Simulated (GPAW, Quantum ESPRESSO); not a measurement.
# Near-edge structure at the B K edge of Be2B (Fm-3m)

Aim: the B K edge of Be2B (Fm-3m) by two routes, a Lanczos recursion (XSpectra) and a sum over empty bands (GPAW), to see which features are robust.

Calculated with Quantum ESPRESSO 7.5; core-hole supercells, plane-wave PAW LDA (first program; GPAW 26.7.0 follows as the second).

Most raw output is cut from this account.

## (1) Set-up

It takes space group Fm-3m (No. 225, cubic). The conventional cell has a = 4.670 Å, b = 4.670 Å, c = 4.670 Å, α = 90.00°, β = 90.00°, γ = 90.00°. Nearest to B lie 8 Be at 2.02 Å. Be has 4 B at 2.02 Å nearest. Farther neighbours are not listed.

## (2) The field without a hole (Quantum ESPRESSO)

The ground state comes first: it tells whether the system has a gap, which decides how the excited electron is treated.

File scf.in:

```
&control
   calculation='scf', prefix='x', pseudo_dir='../pp', outdir='tmp', tprnfor=.true.
/
&system
   ibrav=0, nat=3, ntyp=2, nbnd=8
   ecutwfc=57, ecutrho=350
   occupations='smearing', smearing='mv', degauss=0.015
/
&electrons
   conv_thr=3.0e-08, electron_maxstep=120
   mixing_beta=0.5
/
ATOMIC_SPECIES
B3 1.0 B.lda-n-kjpaw.UPF
Be 1.0 Be.lda-n-kjpaw.UPF
CELL_PARAMETERS angstrom
  0.00000000 2.33500000 2.33500000
  2.33500000 0.00000000 2.33500000
  2.33500000 2.33500000 0.00000000
ATOMIC_POSITIONS crystal
B3   0.00000000 0.00000000 0.00000000
Be   0.75000000 0.75000000 0.75000000
Be   0.25000000 0.25000000 0.25000000
K_POINTS automatic
10 10 10 0 0 0
```

File B.lda-n-kjpaw.ld1.in:

```
&input
   title='B', zed=5., rel=1, iswitch=3, dft='PZ',
   config='[He] 2s2 2p1'
/
&inputp
   file_pseudopw='B.lda-n-kjpaw.UPF', author='',
   lpaw=.true.,
   pseudotype=3,
   lloc=-1,
   rcloc=1.2,
   which_augfun='PSQ',
   rmatch_augfun_nc=.true.,
   nlcc=.true.,
   new_core_ps=.true.,
   rcore=0.9,
   tm=.true.,
   lgipaw_reconstruction=.true., use_paw_as_gipaw=.true.
/
4
2S  1  0  2.00  0.00  1.00  1.20  0.0
2S  1  0  0.00  3.00  1.00  1.20  0.0
2P  2  1  1.00  0.00  1.00  1.40  0.0
2P  2  1  0.00  1.50  1.00  1.40  0.0
```

File Be.lda-n-kjpaw.ld1.in:

```
&input
   title='Be', zed=4., rel=1, iswitch=3, dft='PZ',
   config='[He] 2s2 2p0'
/
&inputp
   file_pseudopw='Be.lda-n-kjpaw.UPF', author='',
   lpaw=.true.,
   pseudotype=3,
   lloc=-1,
   rcloc=0.9,
   which_augfun='PSQ',
   rmatch_augfun_nc=.true.,
   nlcc=.true.,
   new_core_ps=.true.,
   rcore=1.2,
   tm=.true.,
   lgipaw_reconstruction=.true., use_paw_as_gipaw=.true.
/
4
2S  1  0  2.00  0.00  1.40  1.80  0.0
2S  2  0  0.00  6.50  1.40  1.80  0.0
2P  2  1  0.00  0.00  1.70  1.80  0.0
2P  2  1  0.00  6.30  1.70  1.80  0.0
```

Run with:

```console
OMP_NUM_THREADS=1 mpirun --oversubscribe --bind-to none -np 4 pw.x -nk 4 -in scf.in > scf.out
```

Wall time 2.8 s (4 MPI ranks of Arm Neoverse V2, shared host); peak memory 0.06 GiB.

Absorbing atoms carry a label of their own (element plus a letter or digit), as the spectrum program needs them as separate species.

The mesh shows no gap, so the system is treated as a metal and the core electron is put at the Fermi level (neutral cell).

## (3) Spectrum without a core hole, B atom 1 (Quantum ESPRESSO)

Without a hole the spectrum is the empty density of states of the right symmetry on the absorber, weighted by matrix elements. It needs only the small cell and serves as the baseline.

The absorber has 8 Be at 2.02 Å (cubic, site symmetry m-3m).

File xspectra.in:

```
&input_xspectra
   calculation='xanes_dipole', edge='K'
   prefix='x', outdir='tmp', xiabs=1, xe0=6.0264
   xonly_plot=.false., x_save_file='xanes.sav'
   xniter=3000, xcheck_conv=20, xerror=0.005
   xcoordcrys=.false., xepsilon(1)=1, xepsilon(2)=0, xepsilon(3)=0
/
&plot
   xnepoint=413, xemin=-10, xemax=45, terminator=.true., cut_occ_states=.true.
   xgamma=0.4
/
&pseudos
   filecore='../B.wfc'
/
&cut_occ
   cut_desmooth=0.1, cut_stepl=0.05, cut_stepu=0.05, cut_ierror=1e-5
/
11 11 11 0 0 0
```

Run with:

```console
OMP_NUM_THREADS=1 mpirun --oversubscribe --bind-to none -np 4 xspectra.x -nk 4 -in xspectra.in > xspectra.out
```

Run time: 33 s. Hardware: 4 MPI ranks; peak memory 0.12 GiB; 2.2 min of CPU time.

The B K spectrum, B atom 1, no core hole (energy from the energy zero of the input (xe0, at the border of filled and empty states); intensity scaled to a mean of 1 over the first 20 eV; the points at xe0, where the cut of filled states can leave a spike, are interpolated):

| E (eV) | intensity |
| --- | --- |
| -2.0 | 0.05 |
| -1.0 | 0.11 |
| 0.0 | 0.58 |
| 1.0 | 0.75 |
| 2.0 | 0.44 |
| 3.0 | 0.16 |
| 4.0 | 0.14 |
| 5.0 | 0.33 |
| 6.0 | 0.55 |
| 7.0 | 0.67 |
| 8.0 | 0.62 |
| 9.0 | 0.83 |
| 10.0 | 1.02 |
| 11.0 | 1.23 |
| 12.0 | 1.38 |
| 13.0 | 1.49 |
| 14.0 | 2.21 |
| 15.0 | 2.27 |
| 16.0 | 1.77 |
| 17.0 | 1.31 |
| 18.0 | 0.81 |
| 19.0 | 0.73 |
| 20.0 | 1.19 |
| 21.0 | 0.40 |
| 22.0 | 0.38 |
| 23.0 | 0.52 |
| 24.0 | 0.82 |
| 25.0 | 0.93 |
| 26.0 | 0.93 |
| 27.0 | 0.66 |
| 28.0 | 0.51 |
| 29.0 | 0.40 |
| 30.0 | 0.36 |
| 31.0 | 0.43 |
| 32.0 | 0.65 |

Main maxima below 24 eV (height): 0.7 eV (0.84), 10.8 eV (1.28), 12.6 eV (1.51), 13.9 eV (2.24), 15.4 eV (2.62), 17.2 eV (1.37) and 19.8 eV (1.36). A K edge sees empty p states on the absorber.

## (4) Another broadening

The final state's lifetime shortens with energy, so measured features broaden above the edge; the saved Lanczos coefficients are redrawn with a width that grows.

File xspectra_plot.in:

```
&input_xspectra
   calculation='xanes_dipole', edge='K'
   prefix='x', outdir='tmp', xiabs=1, xe0=6.0264
   xonly_plot=.true., x_save_file='xanes.sav'
   xniter=3000, xcheck_conv=20, xerror=0.005
   xcoordcrys=.false., xepsilon(1)=1, xepsilon(2)=0, xepsilon(3)=0
/
&plot
   xnepoint=413, xemin=-10, xemax=45, terminator=.true., cut_occ_states=.true.
   gamma_mode='variable', gamma_energy(1)=4, gamma_energy(2)=25, gamma_value(1)=0.3, gamma_value(2)=2.5
/
&pseudos
   filecore='../B.wfc'
/
&cut_occ
   cut_desmooth=0.1, cut_stepl=0.05, cut_stepu=0.05, cut_ierror=1e-5
/
11 11 11 0 0 0
```

Run with:

```console
OMP_NUM_THREADS=1 xspectra.x -in xspectra_plot.in > xspectra_plot.out
```

It took 9.4 s on 1 MPI rank; peak memory 0.13 GiB.

With a Lorentzian half width 0.3 eV up to 4 eV, rising linearly to 2.5 eV at 25 eV, the maxima are 0.7 eV (0.99), 6.7 eV (0.74) and 14.6 eV (1.86).

## (5) Supercell without a hole, the energy reference (Quantum ESPRESSO)

The photon energy needs a difference of total energies, so the cell and mesh of the coming hole run are first run without a hole.

File scf.in:

```
&control
   calculation='scf', prefix='x', pseudo_dir='../pp', outdir='tmp', tprnfor=.true.
/
&system
   ibrav=0, nat=18, ntyp=2, nbnd=26
   ecutwfc=57, ecutrho=350
   occupations='smearing', smearing='mv', degauss=0.015
/
&electrons
   conv_thr=1.8e-07, electron_maxstep=120
   mixing_beta=0.5
/
ATOMIC_SPECIES
B 1.0 B.lda-n-kjpaw.UPF
Be 1.0 Be.lda-n-kjpaw.UPF
CELL_PARAMETERS angstrom
  2.33500000 4.67000000 2.33500000
  4.67000000 -2.33500000 -2.33500000
  -2.33500000 4.67000000 -2.33500000
ATOMIC_POSITIONS crystal
B    0.00000000 0.00000000 0.00000000
B    0.50000000 0.33333333 0.16666667
B    0.00000000 0.66666667 0.33333333
B    0.00000000 0.33333333 0.66666667
B    0.50000000 0.66666667 0.83333333
B    0.50000000 0.00000000 0.50000000
Be   0.12500000 0.00000000 0.62500000
Be   0.62500000 0.33333333 0.79166667
Be   0.12500000 0.66666667 0.95833333
Be   0.12500000 0.33333333 0.29166667
Be   0.62500000 0.66666667 0.45833333
Be   0.62500000 0.00000000 0.12500000
Be   0.37500000 0.00000000 0.87500000
Be   0.87500000 0.33333333 0.04166667
Be   0.37500000 0.66666667 0.20833333
Be   0.37500000 0.33333333 0.54166667
Be   0.87500000 0.66666667 0.70833333
Be   0.87500000 0.00000000 0.37500000
K_POINTS automatic
5 5 5 0 0 0
```

Run with:

```console
OMP_NUM_THREADS=1 mpirun --oversubscribe --bind-to none -np 4 pw.x -nk 4 -in scf.in > scf.out
```

It took 79 s on 4 MPI ranks; peak memory 0.18 GiB.

Reference energy: -8788.003 eV with the cores included.

## (6) The atom with a core hole (Quantum ESPRESSO)

The final state has one core electron fewer, so a PAW data set is made for an atom with that hole.

File B.lda-n-kjpaw-1sch.ld1.in:

```
&input
   title='B', zed=5., rel=1, iswitch=3, dft='PZ',
   config='1s1 2s2 2p1'
/
&inputp
   file_pseudopw='B.lda-n-kjpaw-1sch.UPF', author='',
   lpaw=.true.,
   pseudotype=3,
   lloc=-1,
   rcloc=1.2,
   which_augfun='PSQ',
   rmatch_augfun_nc=.true.,
   nlcc=.true.,
   new_core_ps=.true.,
   rcore=0.9,
   tm=.true.,
   zval=4,
   lgipaw_reconstruction=.true., use_paw_as_gipaw=.true.
/
4
2S  1  0  2.00  0.00  1.00  1.20  0.0
2S  1  0  0.00  3.00  1.00  1.20  0.0
2P  2  1  1.00  0.00  1.00  1.40  0.0
2P  2  1  0.00  1.50  1.00  1.40  0.0
```

Run with:

```console
ld1.x < B.lda-n-kjpaw-1sch.ld1.in > B.lda-n-kjpaw-1sch.ld1.out
```

The job ended after 0.62 s (1 MPI rank; peak memory 0.12 GiB).

## (7) Supercell with XCH, B atom 1 (Quantum ESPRESSO)

The holes are 5.7 Å apart. The excited electron is kept in the cell, where it fills the lowest empty states and screens the hole.

scf.in: that of step 5 with these lines changed.

```diff
@@ -4,3 +4,3 @@
 &system
-   ibrav=0, nat=18, ntyp=2, nbnd=26
+   ibrav=0, nat=18, ntyp=3, nbnd=27
    ecutwfc=57, ecutrho=350
@@ -13,2 +13,3 @@
 ATOMIC_SPECIES
+B0 1.0 B.lda-n-kjpaw-1sch.UPF
 B 1.0 B.lda-n-kjpaw.UPF
@@ -20,3 +21,3 @@
 ATOMIC_POSITIONS crystal
-B    0.00000000 0.00000000 0.00000000
+B0   0.00000000 0.00000000 0.00000000
 B    0.50000000 0.33333333 0.16666667
```

Run with:

```console
OMP_NUM_THREADS=1 mpirun --oversubscribe --bind-to none -np 4 pw.x -nk 4 -in scf.in > scf.out
```

The job ended after 92 s (4 MPI ranks; peak memory 0.18 GiB; 6.2 min of CPU time).

Energy with the hole: -8598.937 eV, cores included.

## (8) Spectrum with XCH, B atom 1 (Quantum ESPRESSO)

The Lanczos recursion gives the spectrum without computing empty bands; each polarisation needs a run of its own on the full k mesh. xe0 is set between filled and empty states, and states below it are cut, here at the Fermi level, which holds the excited electron. The file of filecore holds the core orbital, taken from the hole-free data set.

xspectra.in: that of step 3 with these lines changed.

```diff
@@ -2,3 +2,3 @@
    calculation='xanes_dipole', edge='K'
-   prefix='x', outdir='tmp', xiabs=1, xe0=6.0264
+   prefix='x', outdir='tmp', xiabs=1, xe0=6.0897
    xonly_plot=.false., x_save_file='xanes.sav'
@@ -17,2 +17,2 @@
 /
-11 11 11 0 0 0
+6 6 6 0 0 0
```

xspectra_1.in, as its differences from xspectra.in of step 8:

```diff
@@ -5,3 +5,3 @@
    xniter=3000, xcheck_conv=20, xerror=0.005
-   xcoordcrys=.false., xepsilon(1)=1, xepsilon(2)=0, xepsilon(3)=0
+   xcoordcrys=.false., xepsilon(1)=0, xepsilon(2)=1, xepsilon(3)=0
 /
```

Run with:

```console
OMP_NUM_THREADS=1 mpirun --oversubscribe --bind-to none -np 4 xspectra.x -nk 4 -in xspectra.in > xspectra.out
```

Elapsed: 6.2 min, on 4 MPI ranks; peak memory 0.13 GiB.

The B K spectrum, B atom 1, excited-electron core hole (neutral cell) (energy from the energy zero of the input (xe0, at the border of filled and empty states); intensity scaled to a mean of 1 over the first 20 eV; the points at xe0, where the cut of filled states can leave a spike, are interpolated):

| E (eV) | intensity |
| --- | --- |
| -2.0 | 0.04 |
| -1.0 | 0.10 |
| 0.0 | 0.47 |
| 1.0 | 0.53 |
| 2.0 | 0.33 |
| 3.0 | 0.14 |
| 4.0 | 0.23 |
| 5.0 | 0.71 |
| 6.0 | 1.14 |
| 7.0 | 0.97 |
| 8.0 | 1.30 |
| 9.0 | 1.63 |
| 10.0 | 1.98 |
| 11.0 | 1.66 |
| 12.0 | 1.86 |
| 13.0 | 1.73 |
| 14.0 | 1.42 |
| 15.0 | 1.21 |
| 16.0 | 0.63 |
| 17.0 | 0.76 |
| 18.0 | 0.38 |
| 19.0 | 0.70 |
| 20.0 | 0.47 |
| 21.0 | 0.24 |
| 22.0 | 0.29 |
| 23.0 | 0.53 |
| 24.0 | 0.72 |
| 25.0 | 0.69 |
| 26.0 | 0.56 |
| 27.0 | 0.48 |
| 28.0 | 0.35 |
| 29.0 | 0.30 |
| 30.0 | 0.37 |
| 31.0 | 0.45 |
| 32.0 | 0.70 |

Main maxima below 24 eV (height): 0.4 eV (0.64), 6.2 eV (1.15), 9.9 eV (2.00), 12.3 eV (1.89), 17.0 eV (0.76) and 19.4 eV (0.86). 

The total-energy difference is 189.07 eV. One term is added: -5.56 eV, since the hole is spin-paired here and a spin-polarised one costs that much less in the free atom (computed apart). The photon energy is then 183.51 eV. The functional leaves an error in such absolute values: in the free atom LDA prices this hole 2.2 eV below PBE (computed apart), and PBE is itself good to a few eV.

## (9) Another broadening

xspectra_plot.in: that of step 4 with these lines changed.

```diff
@@ -2,3 +2,3 @@
    calculation='xanes_dipole', edge='K'
-   prefix='x', outdir='tmp', xiabs=1, xe0=6.0264
+   prefix='x', outdir='tmp', xiabs=1, xe0=6.0897
    xonly_plot=.true., x_save_file='xanes.sav'
@@ -17,2 +17,2 @@
 /
-11 11 11 0 0 0
+6 6 6 0 0 0
```

Run with:

```console
OMP_NUM_THREADS=1 xspectra.x -in xspectra_plot.in > xspectra_plot.out
```

Elapsed: 5.5 s, on 1 MPI rank; peak memory 0.05 GiB.

With a Lorentzian half width 0.3 eV up to 4 eV, rising linearly to 2.5 eV at 25 eV, the maxima are 0.3 eV (0.75), 6.2 eV (1.15) and 10.0 eV (1.79).

## (10) Ground state of the crystal (GPAW)

The second program starts from its own ground state, on the same cell and functional.

File scf.py:

```python
import numpy as np
from ase import Atoms
from ase.parallel import parprint, paropen
from gpaw import GPAW, PW, FermiDirac, Mixer, MixerDif, setup_paths
from gpaw.test import gen
setup_paths.insert(0, '.')
gen('B', name='nch1s', xcname='LDA', corehole=(1, 0, 0), write_xml=True)
from gpaw.mpi import world
world.barrier()

atoms = Atoms('BBe2',
    cell=[[0, 2.335, 2.335],
     [2.335, 0, 2.335],
     [2.335, 2.335, 0]],
    scaled_positions=[[0, 0, 0],
     [0.75, 0.75, 0.75],
     [0.25, 0.25, 0.25]],
    pbc=True)
atoms.calc = calc = GPAW(legacy_gpaw=True, mode=PW(500), xc='LDA', setups={0: 'nch1s'},
    kpts={'size': (9, 9, 9), 'gamma': True}, occupations=FermiDirac(0.05),
    charge=0, mixer=Mixer(0.1, 5, 50), maxiter=150,
    convergence={'density': 0.0001}, txt='scf.txt')
energy = atoms.get_potential_energy() + calc.get_reference_energy()
ef = calc.get_fermi_level()
out = dict(energy=energy, fermi=ef, forces=atoms.get_forces().tolist())
parprint(f'all-electron energy {energy:.4f} eV, Fermi level {ef:.4f} eV')
ev = np.array([[calc.get_eigenvalues(k, s) for k in range(len(calc.get_ibz_k_points()))] for s in range(calc.get_number_of_spins())])
out['homo'], out['lumo'], out['counts'] = ev[ev < ef].max(), ev[ev > ef].min(), sorted(set((ev < ef).sum((0, 2)).tolist()))
out['filled'] = (ev[:, 0] < ef).sum(1).tolist()
import json
with paropen('out.json', 'w') as f:
    json.dump(out, f)
```

Run with:

```console
OMP_NUM_THREADS=1 mpirun -n 4 gpaw python scf.py
```

The mesh shows no gap, so the system is treated as a metal and the core electron is put at the Fermi level (neutral cell).

## (11) Spectrum without a core hole, B atom 1 (GPAW)

Without a hole the spectrum is the empty density of states of the right symmetry on the absorber, weighted by matrix elements. It needs only the small cell and serves as the baseline. The data set with a hole of occupation 0 only carries the core orbital.

File xas.py:

```python
import numpy as np
from ase import Atoms
from ase.parallel import parprint, paropen
from gpaw import GPAW, PW, FermiDirac, Mixer, MixerDif, setup_paths
from gpaw.test import gen
setup_paths.insert(0, '.')
gen('B', name='nch1s', xcname='LDA', corehole=(1, 0, 0), write_xml=True)
from gpaw.mpi import world
world.barrier()

atoms = Atoms('BBe2',
    cell=[[0, 2.335, 2.335],
     [2.335, 0, 2.335],
     [2.335, 2.335, 0]],
    scaled_positions=[[0, 0, 0],
     [0.75, 0.75, 0.75],
     [0.25, 0.25, 0.25]],
    pbc=True)
atoms.calc = calc = GPAW(legacy_gpaw=True, mode=PW(500), xc='LDA', setups={0: 'nch1s'},
    kpts={'size': (12, 12, 12), 'gamma': True}, occupations=FermiDirac(0.1),
    charge=0, mixer=Mixer(0.1, 5, 50), maxiter=150,
    convergence={'density': 0.0001}, txt='scf.txt')
energy = atoms.get_potential_energy() + calc.get_reference_energy()
ef = calc.get_fermi_level()
out = dict(energy=energy, fermi=ef, forces=atoms.get_forces().tolist())
parprint(f'all-electron energy {energy:.4f} eV, Fermi level {ef:.4f} eV')
ev = np.array([[calc.get_eigenvalues(k, s) for k in range(len(calc.get_ibz_k_points()))] for s in range(calc.get_number_of_spins())])
out['homo'], out['lumo'], out['counts'] = ev[ev < ef].max(), ev[ev > ef].min(), sorted(set((ev < ef).sum((0, 2)).tolist()))
out['filled'] = (ev[:, 0] < ef).sum(1).tolist()

from ase.units import Ha
from gpaw.xas import dipole_matrix_elements
nb = int(calc.get_number_of_electrons() / 2) + 19
top = nb
nscf = calc.fixed_density(kpts={'size': (11, 11, 11), 'gamma': True},
    convergence={'eigenstates': 1.0}, txt='nscf.txt')
nscf.diagonalize_full_hamiltonian(nbands=nb)
cell = atoms.cell.array
ops = [cell.T @ U.T @ np.linalg.inv(cell.T) for U in nscf.wfs.kd.symmetry.op_scc]
E = np.arange(-25, 34, 0.1)
fwhm = np.interp(E, [4, 25], [0.9, 3.5])
Y, X, zero, highest = 0, 0, 1e9, 1e9
for spin in range(nscf.get_number_of_spins()):
    wfs = nscf.wfs
    A = dipole_matrix_elements(wfs.setups[0])
    eps = np.zeros((wfs.kd.nibzkpts, nb))
    d = np.zeros((3, A.shape[1], wfs.kd.nibzkpts, nb), complex)
    for kpt in wfs.kpt_u:
        if kpt.s == spin and 0 in kpt.P_ani:
            eps[kpt.k] = kpt.eps_n * Ha
            d[:, :, kpt.k] = (kpt.weight * wfs.nspins / 2) ** 0.5 * np.inner(A, kpt.P_ani[0])
    world.sum(eps)
    world.sum(d)
    T = np.einsum('amkn,bmkn->abkn', d, d.conj()).real
    T = sum(np.einsum('ai,ijkn,bj->abkn', R, T, R) for R in ops) / len(ops)
    empty = eps > ef
    zero, highest = min(zero, eps[empty].min()), min(highest, eps[:, top - 1].min())
    lines = [(eps, T, empty)] if spin == 0 else lines + [(eps, T, empty)]
for eps, T, empty in lines:
    f = np.einsum('aakn->akn', T).reshape(3, -1)
    x = eps.ravel() - zero
    w = np.interp(x, E, fwhm) / 2.35482
    g = np.exp(-0.5 * ((E[:, None] - x) / w) ** 2) / (w * (2 * np.pi) ** 0.5)
    Y = Y + (f * empty.ravel()) @ g.T
    X = X + (f * ~empty.ravel()) @ g.T
out.update(E=E.round(2).tolist(), xas=Y.tolist(), xes=X.tolist(), zero=zero, valid=highest - zero, nk=len(eps), nb=nb)
for i in range(0, len(E), 10):
    parprint(f'{E[i]:7.2f}', *(f'{v:10.3e}' for v in Y[:, i]))
import json
with paropen('out.json', 'w') as f:
    json.dump(out, f)
```

Run with:

```console
OMP_NUM_THREADS=1 mpirun -n 4 gpaw python xas.py
```

The B K spectrum, B atom 1, no core hole (energy from the lowest empty level; intensity scaled to a mean of 1 over the first 20 eV):

| E (eV) | intensity |
| --- | --- |
| -2.0 | 0.00 |
| -1.4 | 0.00 |
| -0.8 | 0.04 |
| -0.2 | 0.56 |
| 0.4 | 1.13 |
| 1.0 | 0.93 |
| 1.6 | 0.63 |
| 2.2 | 0.34 |
| 2.8 | 0.08 |
| 3.4 | 0.01 |
| 4.0 | 0.05 |
| 4.6 | 0.18 |
| 5.2 | 0.42 |
| 5.8 | 0.59 |
| 6.4 | 0.72 |
| 7.0 | 0.67 |
| 7.6 | 0.56 |
| 8.2 | 0.68 |
| 8.8 | 0.84 |
| 9.4 | 0.96 |
| 10.0 | 1.08 |
| 10.6 | 1.21 |
| 11.2 | 1.30 |
| 11.8 | 1.39 |
| 12.4 | 1.52 |
| 13.0 | 1.73 |
| 13.6 | 2.00 |
| 14.2 | 2.21 |
| 14.8 | 2.25 |
| 15.4 | 2.09 |
| 16.0 | 1.77 |
| 16.6 | 1.39 |
| 17.2 | 1.10 |
| 17.8 | 0.91 |
| 18.4 | 0.81 |
| 19.0 | 0.77 |
| 19.6 | 0.74 |
| 20.2 | 0.68 |
| 20.8 | 0.57 |
| 21.4 | 0.46 |
| 22.0 | 0.42 |
| 22.6 | 0.45 |
| 23.2 | 0.53 |
| 23.8 | 0.61 |
| 24.4 | 0.69 |
| 25.0 | 0.73 |
| 25.6 | 0.74 |
| 26.2 | 0.71 |
| 26.8 | 0.65 |
| 27.4 | 0.57 |
| 28.0 | 0.49 |
| 28.6 | 0.43 |
| 29.2 | 0.38 |
| 29.8 | 0.36 |
| 30.4 | 0.37 |
| 31.0 | 0.41 |

Main maxima below 24 eV (height): 0.5 eV (1.14), 6.6 eV (0.74) and 14.6 eV (2.25). 

The same matrix elements for filled bands give the B K emission of B atom 1 (ground-state approximation; energy from the lowest empty level, largest value 1):

| E (eV) | emission |
| --- | --- |
| -24.00 | 0.00 |
| -23.25 | 0.00 |
| -22.50 | 0.00 |
| -21.75 | 0.00 |
| -21.00 | 0.00 |
| -20.25 | 0.00 |
| -19.50 | 0.00 |
| -18.75 | 0.00 |
| -18.00 | 0.00 |
| -17.25 | 0.00 |
| -16.50 | 0.00 |
| -15.75 | 0.00 |
| -15.00 | 0.00 |
| -14.25 | 0.00 |
| -13.50 | 0.00 |
| -12.75 | 0.00 |
| -12.00 | 0.00 |
| -11.25 | 0.00 |
| -10.50 | 0.00 |
| -9.75 | 0.02 |
| -9.00 | 0.03 |
| -8.25 | 0.04 |
| -7.50 | 0.04 |
| -6.75 | 0.03 |
| -6.00 | 0.10 |
| -5.25 | 0.26 |
| -4.50 | 0.45 |
| -3.75 | 0.53 |
| -3.00 | 0.70 |
| -2.25 | 0.97 |
| -1.50 | 0.99 |
| -0.75 | 0.91 |
| 0.00 | 0.41 |
| 0.75 | 0.02 |
| 1.50 | 0.00 |
| 2.25 | 0.00 |
| 3.00 | 0.00 |

Emission maxima: -1.2 eV (1.00).

(Part 1 of 2 ends here.)

[Logs are printed without paths, hosts, clocks, repeated set-up lines and the standing remarks that a program may print on its own settings, such as how far it seeks lower states.]

[Hosts, paths, dates, database ids (printed as entryN), source tags and the programs' standing remarks are cut or masked in the printed files.]

[Lists of maxima count a maximum above −3 eV only where it reaches 4 % of the highest in the window and stands out from its surroundings by 2 % of it (1.5 % where it reaches 55 %); shoulders and weaker maxima are passed over, and of the rest the first, up to two pre-edge ones and the few strongest are named.]
